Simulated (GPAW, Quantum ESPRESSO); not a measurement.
# Core-hole calculation of the Co K edge in BeCo (Pm-3m)

Aim: the near-edge shape at the Co K edge of BeCo (Pm-3m), and what the core hole does to it.

Main program and level: GPAW 26.7.0; X-ray absorption from dipole matrix elements to empty bands, plane-wave PAW LDA.

## 1. The structure

It takes space group Pm-3m (No. 221, cubic). The conventional cell has a = 2.606 Å, b = 2.606 Å, c = 2.606 Å, α = 90.00°, β = 90.00°, γ = 90.00°. Nearest to Co lie 8 Be at 2.26 Å. Nearest to Be lie 8 Co at 2.26 Å. Farther neighbours are not listed.

Coordinates:

```cif
data_structure
_symmetry_space_group_name_H-M 'P 1'
_symmetry_Int_Tables_number 1
_cell_length_a 2.6060
_cell_length_b 2.6060
_cell_length_c 2.6060
_cell_angle_alpha 90.000
_cell_angle_beta 90.000
_cell_angle_gamma 90.000
_cell_volume 17.70
loop_
_atom_site_label
_atom_site_type_symbol
_atom_site_fract_x
_atom_site_fract_y
_atom_site_fract_z
_atom_site_occupancy
Co1 Co 0.50000 0.50000 0.50000 1
Be2 Be 0.00000 0.00000 0.00000 1
```

## 2. Ground state of the crystal

A plain self-consistent run shows whether there is a gap and which moments survive; both decide the set-up of the core-hole run.

Input file scf.py:

```python
import numpy as np
from ase import Atoms
from ase.parallel import parprint, paropen
from gpaw import GPAW, PW, FermiDirac, Mixer, MixerDif, setup_paths
from gpaw.test import gen
setup_paths.insert(0, '.')
gen('Co', name='nch1s', xcname='LDA', corehole=(1, 0, 0), write_xml=True)
from gpaw.mpi import world
world.barrier()

atoms = Atoms('CoBe',
    cell=[[2.606, 0, 0],
     [0, 2.606, 0],
     [0, 0, 2.606]],
    scaled_positions=[[0.5, 0.5, 0.5],
     [0, 0, 0]],
    magmoms=[3.0, 0.0],
    pbc=True)
atoms.calc = calc = GPAW(legacy_gpaw=True, mode=PW(500), xc='LDA', setups={0: 'nch1s'},
    kpts={'size': (9, 9, 9), 'gamma': True}, occupations=FermiDirac(0.05),
    charge=0, mixer=MixerDif(0.05, 8, 50), maxiter=150,
    convergence={'density': 0.0001}, txt='scf.txt')
energy = atoms.get_potential_energy() + calc.get_reference_energy()
ef = calc.get_fermi_level()
out = dict(energy=energy, fermi=ef, forces=atoms.get_forces().tolist(), magmoms=atoms.get_magnetic_moments().tolist())
parprint(f'all-electron energy {energy:.4f} eV, Fermi level {ef:.4f} eV')
ev = np.array([[calc.get_eigenvalues(k, s) for k in range(len(calc.get_ibz_k_points()))] for s in range(calc.get_number_of_spins())])
out['homo'], out['lumo'], out['counts'] = ev[ev < ef].max(), ev[ev > ef].min(), sorted(set((ev < ef).sum((0, 2)).tolist()))
out['filled'] = (ev[:, 0] < ef).sum(1).tolist()
import json
with paropen('out.json', 'w') as f:
    json.dump(out, f)
```

Run with:

```console
OMP_NUM_THREADS=1 mpirun -n 4 gpaw python scf.py
```

Numbers of over 12 decimals in the logs are rounded to 6 here.

The program printed:

```text
Input parameters:
  convergence: {density: 0.0001}
  kpts: {gamma: True,
         size: (9, 9, 9)}
  maxiter: 150
  mixer: {backend: pulay,
          beta: 0.05,
          method: difference,
          nmaxold: 8,
          weight: 50}
  mode: {ecut: 500.0,
         name: pw}
  occupations: {fixmagmom: False,
                name: fermi-dirac,
                width: 0.05}
  setups: {0: nch1s}

Initialize ...

[... PAW data sets ...]

Reference energy: -38231.455154  # eV

Spin-polarized calculation.
Initial magnetic moment: 3.000000

[... convergence settings ...]
Symmetries present (total): 48
  [... symmetry matrices ...]

729 k-points: 9 x 9 x 9 Monkhorst-Pack grid
35 k-points in the irreducible part of the Brillouin zone
       k-points in crystal coordinates                weights
   0:     0.00000000    0.00000000    0.00000000          1/729
   1:     0.11111111    0.00000000    0.00000000          6/729
   2:     0.11111111    0.11111111    0.00000000         12/729
   3:     0.11111111    0.11111111    0.11111111          8/729
   4:     0.22222222    0.00000000    0.00000000          6/729
   5:     0.22222222    0.11111111    0.00000000         24/729
   6:     0.22222222    0.11111111    0.11111111         24/729
   7:     0.22222222    0.22222222    0.00000000         12/729
   8:     0.22222222    0.22222222    0.11111111         24/729
   9:     0.22222222    0.22222222    0.22222222          8/729
          ...
  34:     0.44444444    0.44444444    0.44444444          8/729

Wave functions: Plane wave expansion
  Cutoff energy: 500.000 eV
  Number of coefficients (min, max): 445, 461
  Pulay-stress correction: 0.000000 eV/Ang^3 (de/decut=0.000000)
  Using FFTW library
  Wavefunction extrapolation:
    Improved wavefunction reuse through dual PAW basis

Occupation numbers: Fermi-Dirac:
  width: 0.0500  # eV

Eigensolver
   Davidson(niter=2)

Densities:
  Coarse grid: 14*14*14 grid
  Fine grid: 28*28*28 grid
  Total Charge: 0.000000

Density mixing:
  Method: difference
  Backend: pulay
  Linear mixing parameter: 0.05
  old densities: 8
  Width of damping distribution: 1.1
  Damping of long wavelength oscillations: 50

[... Hamiltonian set-up ...]
Number of atoms: 2
Number of atomic orbitals: 13
Number of bands in calculation: 13
Number of valence electrons: 11
Bands to converge: occupied

... initialized

Initializing position-dependent things.

Density initialized from atomic densities
Creating initial wave functions:
  13 bands from LCAO basis set

Positions:
   0 Co     1.303000    1.303000    1.303000    ( 0.0000,  0.0000,  3.0000)
   1 Be     0.000000    0.000000    0.000000    ( 0.0000,  0.0000,  0.0000)

Unit cell:
           periodic     x           y           z      points  spacing
  1. axis:    yes    2.606000    0.000000    0.000000    14     0.1861
  2. axis:    yes    0.000000    2.606000    0.000000    14     0.1861
  3. axis:    yes    0.000000    0.000000    2.606000    14     0.1861

  Lengths:   2.606000   2.606000   2.606000
  Angles:   90.000000  90.000000  90.000000

Effective grid spacing dv^(1/3) = 0.1861

iter:   1   -13.466064                   +3.0067
iter:   2   -13.846999   -1.06  -1.52    +1.9915
iter:   3   -14.152810   -1.67  -1.71    +0.0576
iter:   4   -14.158203   -2.75  -1.85    +0.6269
iter:   5   -14.192114   -2.04  -1.84    +0.5921
iter:   6   -14.195858   -3.15  -1.95    +0.5438
iter:   7   -14.196444c  -3.73  -2.10    +0.5196
iter:   8   -14.195145c  -3.56  -2.12    +0.4717
iter:   9   -14.194105c  -4.11  -2.45    +0.4711
iter:  10   -14.195196c  -4.80  -3.42    +0.4517
iter:  11   -14.195472c  -5.81  -3.26    +0.4338
iter:  12   -14.196133c  -5.00  -3.32    +0.4036
iter:  13   -14.196509c  -4.80  -3.68    +0.3728
iter:  14   -14.196531c  -5.24  -3.38    +0.3579
iter:  15   -14.196534c  -6.14  -3.27    +0.3547
iter:  16   -14.196545c  -7.06  -3.20    +0.3545
iter:  17   -14.196474c  -5.40  -3.15    +0.3546
iter:  18   -14.196488c  -6.53  -4.20c   +0.3546
iter:  19   -14.196483c  -7.78c -3.57    +0.3547
iter:  20   -14.196469c  -6.25  -3.78    +0.3543
iter:  21   -14.196475c  -7.58c -4.37c   +0.3553

Converged after 21 iterations.

Dipole moment: (-0.000000, 0.000000, 0.000000) |e|*Ang

Total magnetic moment: (0.000000, 0.000000, 0.355305)
Local magnetic moments:
   0 Co ( 0.000000,  0.000000,  0.363836)
   1 Be ( 0.000000,  0.000000, -0.006510)

Energy contributions relative to reference atoms: (reference = -38231.455154)

Kinetic:        +10.697940
Potential:       -7.532481
External:        +0.000000
XC:             -17.372362
Entropy (-ST):   -0.016185
Local:           +0.018521
SIC:             +0.000000
--------------------------
Free energy:    -14.204568
Extrapolated:   -14.196475

Spin contamination: 0.018390 electrons
Showing only first 2 kpts
                      Up                     Down
 Kpt  Band  Eigenvalues  Occupancy  Eigenvalues  Occupancy
  0     3      8.67496    0.97939      9.07601    0.01537
  0     4      8.67496    0.97939      9.07601    0.01537
  0     5      8.67496    0.97939      9.07601    0.01537
  0     6     16.44930    0.00000     16.45784    0.00000

  1     3      8.50862    0.99924      8.89917    0.34909
  1     4      8.50862    0.99924      8.89917    0.34909
  1     5      8.68764    0.97360      9.08908    0.01188
  1     6     15.20644    0.00000     15.24306    0.00000

Fermi level: 8.86802

No gap
No difference between direct/indirect transitions

Forces in eV/Ang:
  0 Co    0.00000    0.00000    0.00000
  1 Be   -0.00000   -0.00000   -0.00000
Scalar-relativistic atomic LDA calculation for Co (Cobalt, Z=27)
Core hole in 1s state (1s occupation: 2.0)
600 radial gridpoints.
|------------------------------------------------|
|------------------------------------------------|
[... the atom generator's iteration count ...]

Energy contributions:
-------------------------
Kinetic:    +1407.487514
XC:           -56.894172
Potential:  -2741.124007
-------------------------
Total:      -1390.530665

state      eigenvalue         ekin         rmax
-----------------------------------------------
1s^2.0 :  -278.329246   360.404936        0.037
2s^2.0 :   -32.958468    66.437405        0.214
2p^6.0 :   -28.277481    64.905163        0.172
3s^2.0 :    -3.742611    14.568668        0.669
3p^6.0 :    -2.407833    12.764863        0.678
3d^7.0 :    -0.310948     8.018762        0.664
4s^2.0 :    -0.208457     1.257002        2.302
4p^0.0 :    -0.050964     0.555593        3.214
-----------------------------------------------
(units: Bohr and Hartree)

Generating PAW setup
Kinetic energy of the core from tauc = 1359.856883
Cutoffs:
rc(s)=1.900
rc(p)=2.000
rc(d)=1.900
rc(vbar)=1.710
rc(comp)=1.900
rc(nct)=2.000

Kinetic energy of the core states: 1348.842173
Charge: 0.0
Core electrons: 18.0
Valence electrons: 9.0
Pseudo-core charge: 1.122927
Shape function alpha=2.770
Pseudo-electron charge 5.474171
state    eigenvalue         norm
--------------------------------
4s(2) :    -0.208457     0.996153
*s    :     0.791543
4p(0) :    -0.050964     0.994237
*p    :     0.949036
3d(7) :    -0.310948     0.336991
*d    :     0.689052
--------------------------------

Diagonalizing with gridspacing h=0.050

state   all-electron     PAW
-------------------------------
4s:      -0.208457    -0.208580
4p:      -0.050964    -0.050994
3d:      -0.310948    -0.311607
*f:                    0.071191
-------------------------------
all-electron energy -38245.6516 eV, Fermi level 8.8680 eV
```

Run time: 8.1 s. Hardware: 4 MPI ranks of Arm Neoverse V1, shared host; peak memory 0.16 GiB.

The mesh shows no gap, so the system is treated as a metal and the core electron is put at the Fermi level (neutral cell).

Site moments (μB): 0.36, -0.01.

## 3. Spectrum without a core hole, Co atom 1

This cheap baseline ignores the attraction of the hole: it shows the absorber's empty states as they are in the ground state. The data set with a hole of occupation 0 only carries the core orbital.

The absorber has 8 Be at 2.26 Å and 6 Co at 2.61 Å (cube and octahedron, as in bcc, site symmetry m-3m).

Input file xas.py:

```python
import numpy as np
from ase import Atoms
from ase.parallel import parprint, paropen
from gpaw import GPAW, PW, FermiDirac, Mixer, MixerDif, setup_paths
from gpaw.test import gen
setup_paths.insert(0, '.')
gen('Co', name='nch1s', xcname='LDA', corehole=(1, 0, 0), write_xml=True)
from gpaw.mpi import world
world.barrier()

atoms = Atoms('CoBe',
    cell=[[2.606, 0, 0],
     [0, 2.606, 0],
     [0, 0, 2.606]],
    scaled_positions=[[0.5, 0.5, 0.5],
     [0, 0, 0]],
    magmoms=[3.0, 0.0],
    pbc=True)
atoms.calc = calc = GPAW(legacy_gpaw=True, mode=PW(500), xc='LDA', setups={0: 'nch1s'},
    kpts={'size': (13, 13, 13), 'gamma': True}, occupations=FermiDirac(0.1),
    charge=0, mixer=MixerDif(0.05, 8, 50), maxiter=150,
    convergence={'density': 0.0001}, txt='scf.txt')
energy = atoms.get_potential_energy() + calc.get_reference_energy()
ef = calc.get_fermi_level()
out = dict(energy=energy, fermi=ef, forces=atoms.get_forces().tolist(), magmoms=atoms.get_magnetic_moments().tolist())
parprint(f'all-electron energy {energy:.4f} eV, Fermi level {ef:.4f} eV')
ev = np.array([[calc.get_eigenvalues(k, s) for k in range(len(calc.get_ibz_k_points()))] for s in range(calc.get_number_of_spins())])
out['homo'], out['lumo'], out['counts'] = ev[ev < ef].max(), ev[ev > ef].min(), sorted(set((ev < ef).sum((0, 2)).tolist()))
out['filled'] = (ev[:, 0] < ef).sum(1).tolist()

from ase.units import Ha
from gpaw.xas import dipole_matrix_elements
nb = int(calc.get_number_of_electrons() / 2) + 19
top = nb
nscf = calc.fixed_density(kpts={'size': (8, 8, 8), 'gamma': True},
    convergence={'eigenstates': 1.0}, txt='nscf.txt')
nscf.diagonalize_full_hamiltonian(nbands=nb)
cell = atoms.cell.array
ops = [cell.T @ U.T @ np.linalg.inv(cell.T) for U in nscf.wfs.kd.symmetry.op_scc]
E = np.arange(-25, 34, 0.1)
fwhm = np.interp(E, [4, 25], [1.33, 3.5])
Y, X, zero, highest = 0, 0, 1e9, 1e9
for spin in range(nscf.get_number_of_spins()):
    wfs = nscf.wfs
    A = dipole_matrix_elements(wfs.setups[0])
    eps = np.zeros((wfs.kd.nibzkpts, nb))
    d = np.zeros((3, A.shape[1], wfs.kd.nibzkpts, nb), complex)
    for kpt in wfs.kpt_u:
        if kpt.s == spin and 0 in kpt.P_ani:
            eps[kpt.k] = kpt.eps_n * Ha
            d[:, :, kpt.k] = (kpt.weight * wfs.nspins / 2) ** 0.5 * np.inner(A, kpt.P_ani[0])
    world.sum(eps)
    world.sum(d)
    T = np.einsum('amkn,bmkn->abkn', d, d.conj()).real
    T = sum(np.einsum('ai,ijkn,bj->abkn', R, T, R) for R in ops) / len(ops)
    empty = eps > ef
    zero, highest = min(zero, eps[empty].min()), min(highest, eps[:, top - 1].min())
    lines = [(eps, T, empty)] if spin == 0 else lines + [(eps, T, empty)]
for eps, T, empty in lines:
    f = np.einsum('aakn->akn', T).reshape(3, -1)
    x = eps.ravel() - zero
    w = np.interp(x, E, fwhm) / 2.35482
    g = np.exp(-0.5 * ((E[:, None] - x) / w) ** 2) / (w * (2 * np.pi) ** 0.5)
    Y = Y + (f * empty.ravel()) @ g.T
    X = X + (f * ~empty.ravel()) @ g.T
out.update(E=E.round(2).tolist(), xas=Y.tolist(), xes=X.tolist(), zero=zero, valid=highest - zero, nk=len(eps), nb=nb)
for i in range(0, len(E), 10):
    parprint(f'{E[i]:7.2f}', *(f'{v:10.3e}' for v in Y[:, i]))
import json
with paropen('out.json', 'w') as f:
    json.dump(out, f)
```

Run with:

```console
OMP_NUM_THREADS=1 mpirun -n 4 gpaw python xas.py
```

The program printed:

```text
Input parameters:
  convergence: {density: 0.0001}
  kpts: {gamma: True,
         size: (13, 13, 13)}
  maxiter: 150
  mixer: {backend: pulay,
          beta: 0.05,
          method: difference,
          nmaxold: 8,
          weight: 50}
  mode: {ecut: 500.0,
         name: pw}
  occupations: {fixmagmom: False,
                name: fermi-dirac,
                width: 0.1}
  setups: {0: nch1s}

Initialize ...

[...]
4s:      -0.208457    -0.208580
4p:      -0.050964    -0.050994
3d:      -0.310948    -0.311607
*f:                    0.071191
-------------------------------
all-electron energy -38245.6534 eV, Fermi level 8.8802 eV
 -25.00 2.145e-254 2.145e-254 2.145e-254
 -24.00 1.416e-244 1.416e-244 1.416e-244
 -23.00 5.947e-235 5.947e-235 5.947e-235
 -22.00 1.588e-225 1.588e-225 1.588e-225
[...]
32.00  1.134e-06  1.134e-06  1.134e-06
  33.00  7.530e-07  7.530e-07  7.530e-07
[key lines of the parts left out:]
Converged after 22 iterations.
Dipole moment: (-0.000000, -0.000000, 0.000000) |e|*Ang
Free energy:    -14.231715
Fermi level: 8.88015
```

Elapsed: 17 s, on 4 MPI ranks; peak memory 0.21 GiB.

The Co K spectrum, Co atom 1, no core hole (energy from the lowest empty level; intensity scaled to a mean of 1 over the first 20 eV):

| E (eV) | intensity |
| --- | --- |
| -2.0 | 0.00 |
| -1.5 | 0.00 |
| -1.0 | 0.03 |
| -0.5 | 0.13 |
| 0.0 | 0.30 |
| 0.5 | 0.42 |
| 1.0 | 0.49 |
| 1.5 | 0.68 |
| 2.0 | 0.83 |
| 2.5 | 0.76 |
| 3.0 | 0.72 |
| 3.5 | 0.79 |
| 4.0 | 0.70 |
| 4.5 | 0.47 |
| 5.0 | 0.35 |
| 5.5 | 0.40 |
| 6.0 | 0.56 |
| 6.5 | 0.76 |
| 7.0 | 0.92 |
| 7.5 | 1.01 |
| 8.0 | 0.99 |
| 8.5 | 0.89 |
| 9.0 | 0.82 |
| 9.5 | 0.86 |
| 10.0 | 0.94 |
| 10.5 | 0.97 |
| 11.0 | 0.92 |
| 11.5 | 0.85 |
| 12.0 | 0.81 |
| 12.5 | 0.81 |
| 13.0 | 0.83 |
| 13.5 | 0.86 |
| 14.0 | 0.91 |
| 14.5 | 0.99 |
| 15.0 | 1.10 |
| 15.5 | 1.24 |
| 16.0 | 1.39 |
| 16.5 | 1.51 |
| 17.0 | 1.59 |
| 17.5 | 1.65 |
| 18.0 | 1.74 |
| 18.5 | 1.88 |
| 19.0 | 2.06 |
| 19.5 | 2.24 |
| 20.0 | 2.37 |
| 20.5 | 2.43 |
| 21.0 | 2.43 |
| 21.5 | 2.41 |
| 22.0 | 2.40 |
| 22.5 | 2.44 |
| 23.0 | 2.52 |
| 23.5 | 2.63 |
| 24.0 | 2.73 |
| 24.5 | 2.78 |
| 25.0 | 2.75 |
| 25.5 | 2.62 |
| 26.0 | 2.40 |
| 26.5 | 2.15 |
| 27.0 | 1.94 |
| 27.5 | 1.87 |
| 28.0 | 2.00 |
| 28.5 | 2.36 |
| 29.0 | 2.89 |
| 29.5 | 3.50 |
| 30.0 | 4.00 |
| 30.5 | 4.26 |
| 31.0 | 4.19 |
| 31.5 | 3.82 |

Main maxima below 30 eV (height): 2.1 eV (0.83), 3.6 eV (0.80), 7.7 eV (1.01), 10.4 eV (0.97) and 24.6 eV (2.78). A K edge sees empty p states, which here mix into the lowest empty bands, so that weight starts at the zero.

The same matrix elements for filled bands give the Co K emission of Co atom 1 (ground-state approximation; energy from the lowest empty level, largest value 1):

| E (eV) | emission |
| --- | --- |
| -24.00 | 0.00 |
| -23.25 | 0.00 |
| -22.50 | 0.00 |
| -21.75 | 0.00 |
| -21.00 | 0.00 |
| -20.25 | 0.00 |
| -19.50 | 0.00 |
| -18.75 | 0.00 |
| -18.00 | 0.00 |
| -17.25 | 0.00 |
| -16.50 | 0.00 |
| -15.75 | 0.00 |
| -15.00 | 0.00 |
| -14.25 | 0.00 |
| -13.50 | 0.00 |
| -12.75 | 0.00 |
| -12.00 | 0.00 |
| -11.25 | 0.00 |
| -10.50 | 0.00 |
| -9.75 | 0.00 |
| -9.00 | 0.03 |
| -8.25 | 0.08 |
| -7.50 | 0.14 |
| -6.75 | 0.23 |
| -6.00 | 0.33 |
| -5.25 | 0.44 |
| -4.50 | 0.71 |
| -3.75 | 0.90 |
| -3.00 | 1.00 |
| -2.25 | 0.95 |
| -1.50 | 0.83 |
| -0.75 | 0.61 |
| 0.00 | 0.31 |
| 0.75 | 0.06 |
| 1.50 | 0.00 |
| 2.25 | 0.00 |
| 3.00 | 0.00 |

Emission maxima: -2.8 eV (1.00).

## 4. Reference energy of the supercell

The photon energy needs a difference of total energies, so the cell and mesh of the coming hole run are first run without a hole.

Changes to scf.py since step 2:

```diff
@@ -10,12 +10,28 @@
 
-atoms = Atoms('CoBe',
-    cell=[[2.606, 0, 0],
-     [0, 2.606, 0],
-     [0, 0, 2.606]],
-    scaled_positions=[[0.5, 0.5, 0.5],
-     [0, 0, 0]],
-    magmoms=[3.0, 0.0],
+atoms = Atoms('Co9Be9',
+    cell=[[2.606, 0, 5.212],
+     [-5.212, 2.606, 0],
+     [0, -5.212, 2.606]],
+    scaled_positions=[[0.38888889, 0.94444444, 0.72222222],
+     [0.83333333, 0.16666667, 0.83333333],
+     [0.72222222, 0.61111111, 0.05555556],
+     [0.61111111, 0.05555556, 0.27777778],
+     [0.27777778, 0.38888889, 0.94444444],
+     [0.5, 0.5, 0.5],
+     [0.16666667, 0.83333333, 0.16666667],
+     [0.05555556, 0.27777778, 0.38888889],
+     [0.94444444, 0.72222222, 0.61111111],
+     [0, 0, 0],
+     [0.44444444, 0.22222222, 0.11111111],
+     [0.33333333, 0.66666667, 0.33333333],
+     [0.22222222, 0.11111111, 0.55555556],
+     [0.88888889, 0.44444444, 0.22222222],
+     [0.11111111, 0.55555556, 0.77777778],
+     [0.77777778, 0.88888889, 0.44444444],
+     [0.66666667, 0.33333333, 0.66666667],
+     [0.55555556, 0.77777778, 0.88888889]],
+    magmoms=[3.0, 3.0, 3.0, 3.0, 3.0, 3.0, 3.0, 3.0, 3.0, 0.0, 0.0, 0.0, 0.0, 0.0, 0.0, 0.0, 0.0, 0.0],
     pbc=True)
 atoms.calc = calc = GPAW(legacy_gpaw=True, mode=PW(500), xc='LDA', setups={0: 'nch1s'},
-    kpts={'size': (9, 9, 9), 'gamma': True}, occupations=FermiDirac(0.05),
+    kpts={'size': (3, 3, 3), 'gamma': True}, occupations=FermiDirac(0.1),
     charge=0, mixer=MixerDif(0.05, 8, 50), maxiter=150,
```

Run with:

```console
OMP_NUM_THREADS=1 mpirun -n 4 gpaw python scf.py
```

The program printed:

```text
Input parameters:
  convergence: {density: 0.0001}
  kpts: {gamma: True,
         size: (3, 3, 3)}
  maxiter: 150
  mixer: {backend: pulay,
          beta: 0.05,
          method: difference,
          nmaxold: 8,
          weight: 50}
  mode: {ecut: 500.0,
         name: pw}
  occupations: {fixmagmom: False,
                name: fermi-dirac,
                width: 0.1}
  setups: {0: nch1s}

Initialize ...

[...]
*s    :     0.791543
4p(0) :    -0.050964     0.994237
*p    :     0.949036
3d(7) :    -0.310948     0.336991
*d    :     0.689052
--------------------------------

Diagonalizing with gridspacing h=0.050

state   all-electron     PAW
-------------------------------
4s:      -0.208457    -0.208580
4p:      -0.050964    -0.050994
3d:      -0.310948    -0.311607
*f:                    0.071191
-------------------------------
all-electron energy -344210.7101 eV, Fermi level 8.8794 eV
[key lines of the parts left out:]
Converged after 26 iterations.
Dipole moment: (-0.000002, 0.000002, -0.000002) |e|*Ang
Free energy:   -127.937268
Fermi level: 8.87944
```

Elapsed: 2.1 min, on 4 MPI ranks; peak memory 0.47 GiB.

Reference energy: -344210.710 eV with the cores included.

(Continued in part 2 of 2.)

[Banner, clock and machine lines of the logs are left out without a mark of their own.]

[Logs are printed without paths, hosts, clocks, repeated set-up lines and the standing remarks that a program may print on its own settings, such as how far it seeks lower states.]

[Hosts, paths, dates, database ids (printed as entryN), source tags and the programs' standing remarks are cut or masked in the printed files.]

[Lists of maxima count a maximum above −3 eV only where it reaches 4 % of the highest in the window and stands out from its surroundings by 2 % of it (1.5 % where it reaches 55 %); shoulders and weaker maxima are passed over, and of the rest the first, up to two pre-edge ones and the few strongest are named.]

[This study's Quantum ESPRESSO runs used version 7.5.]
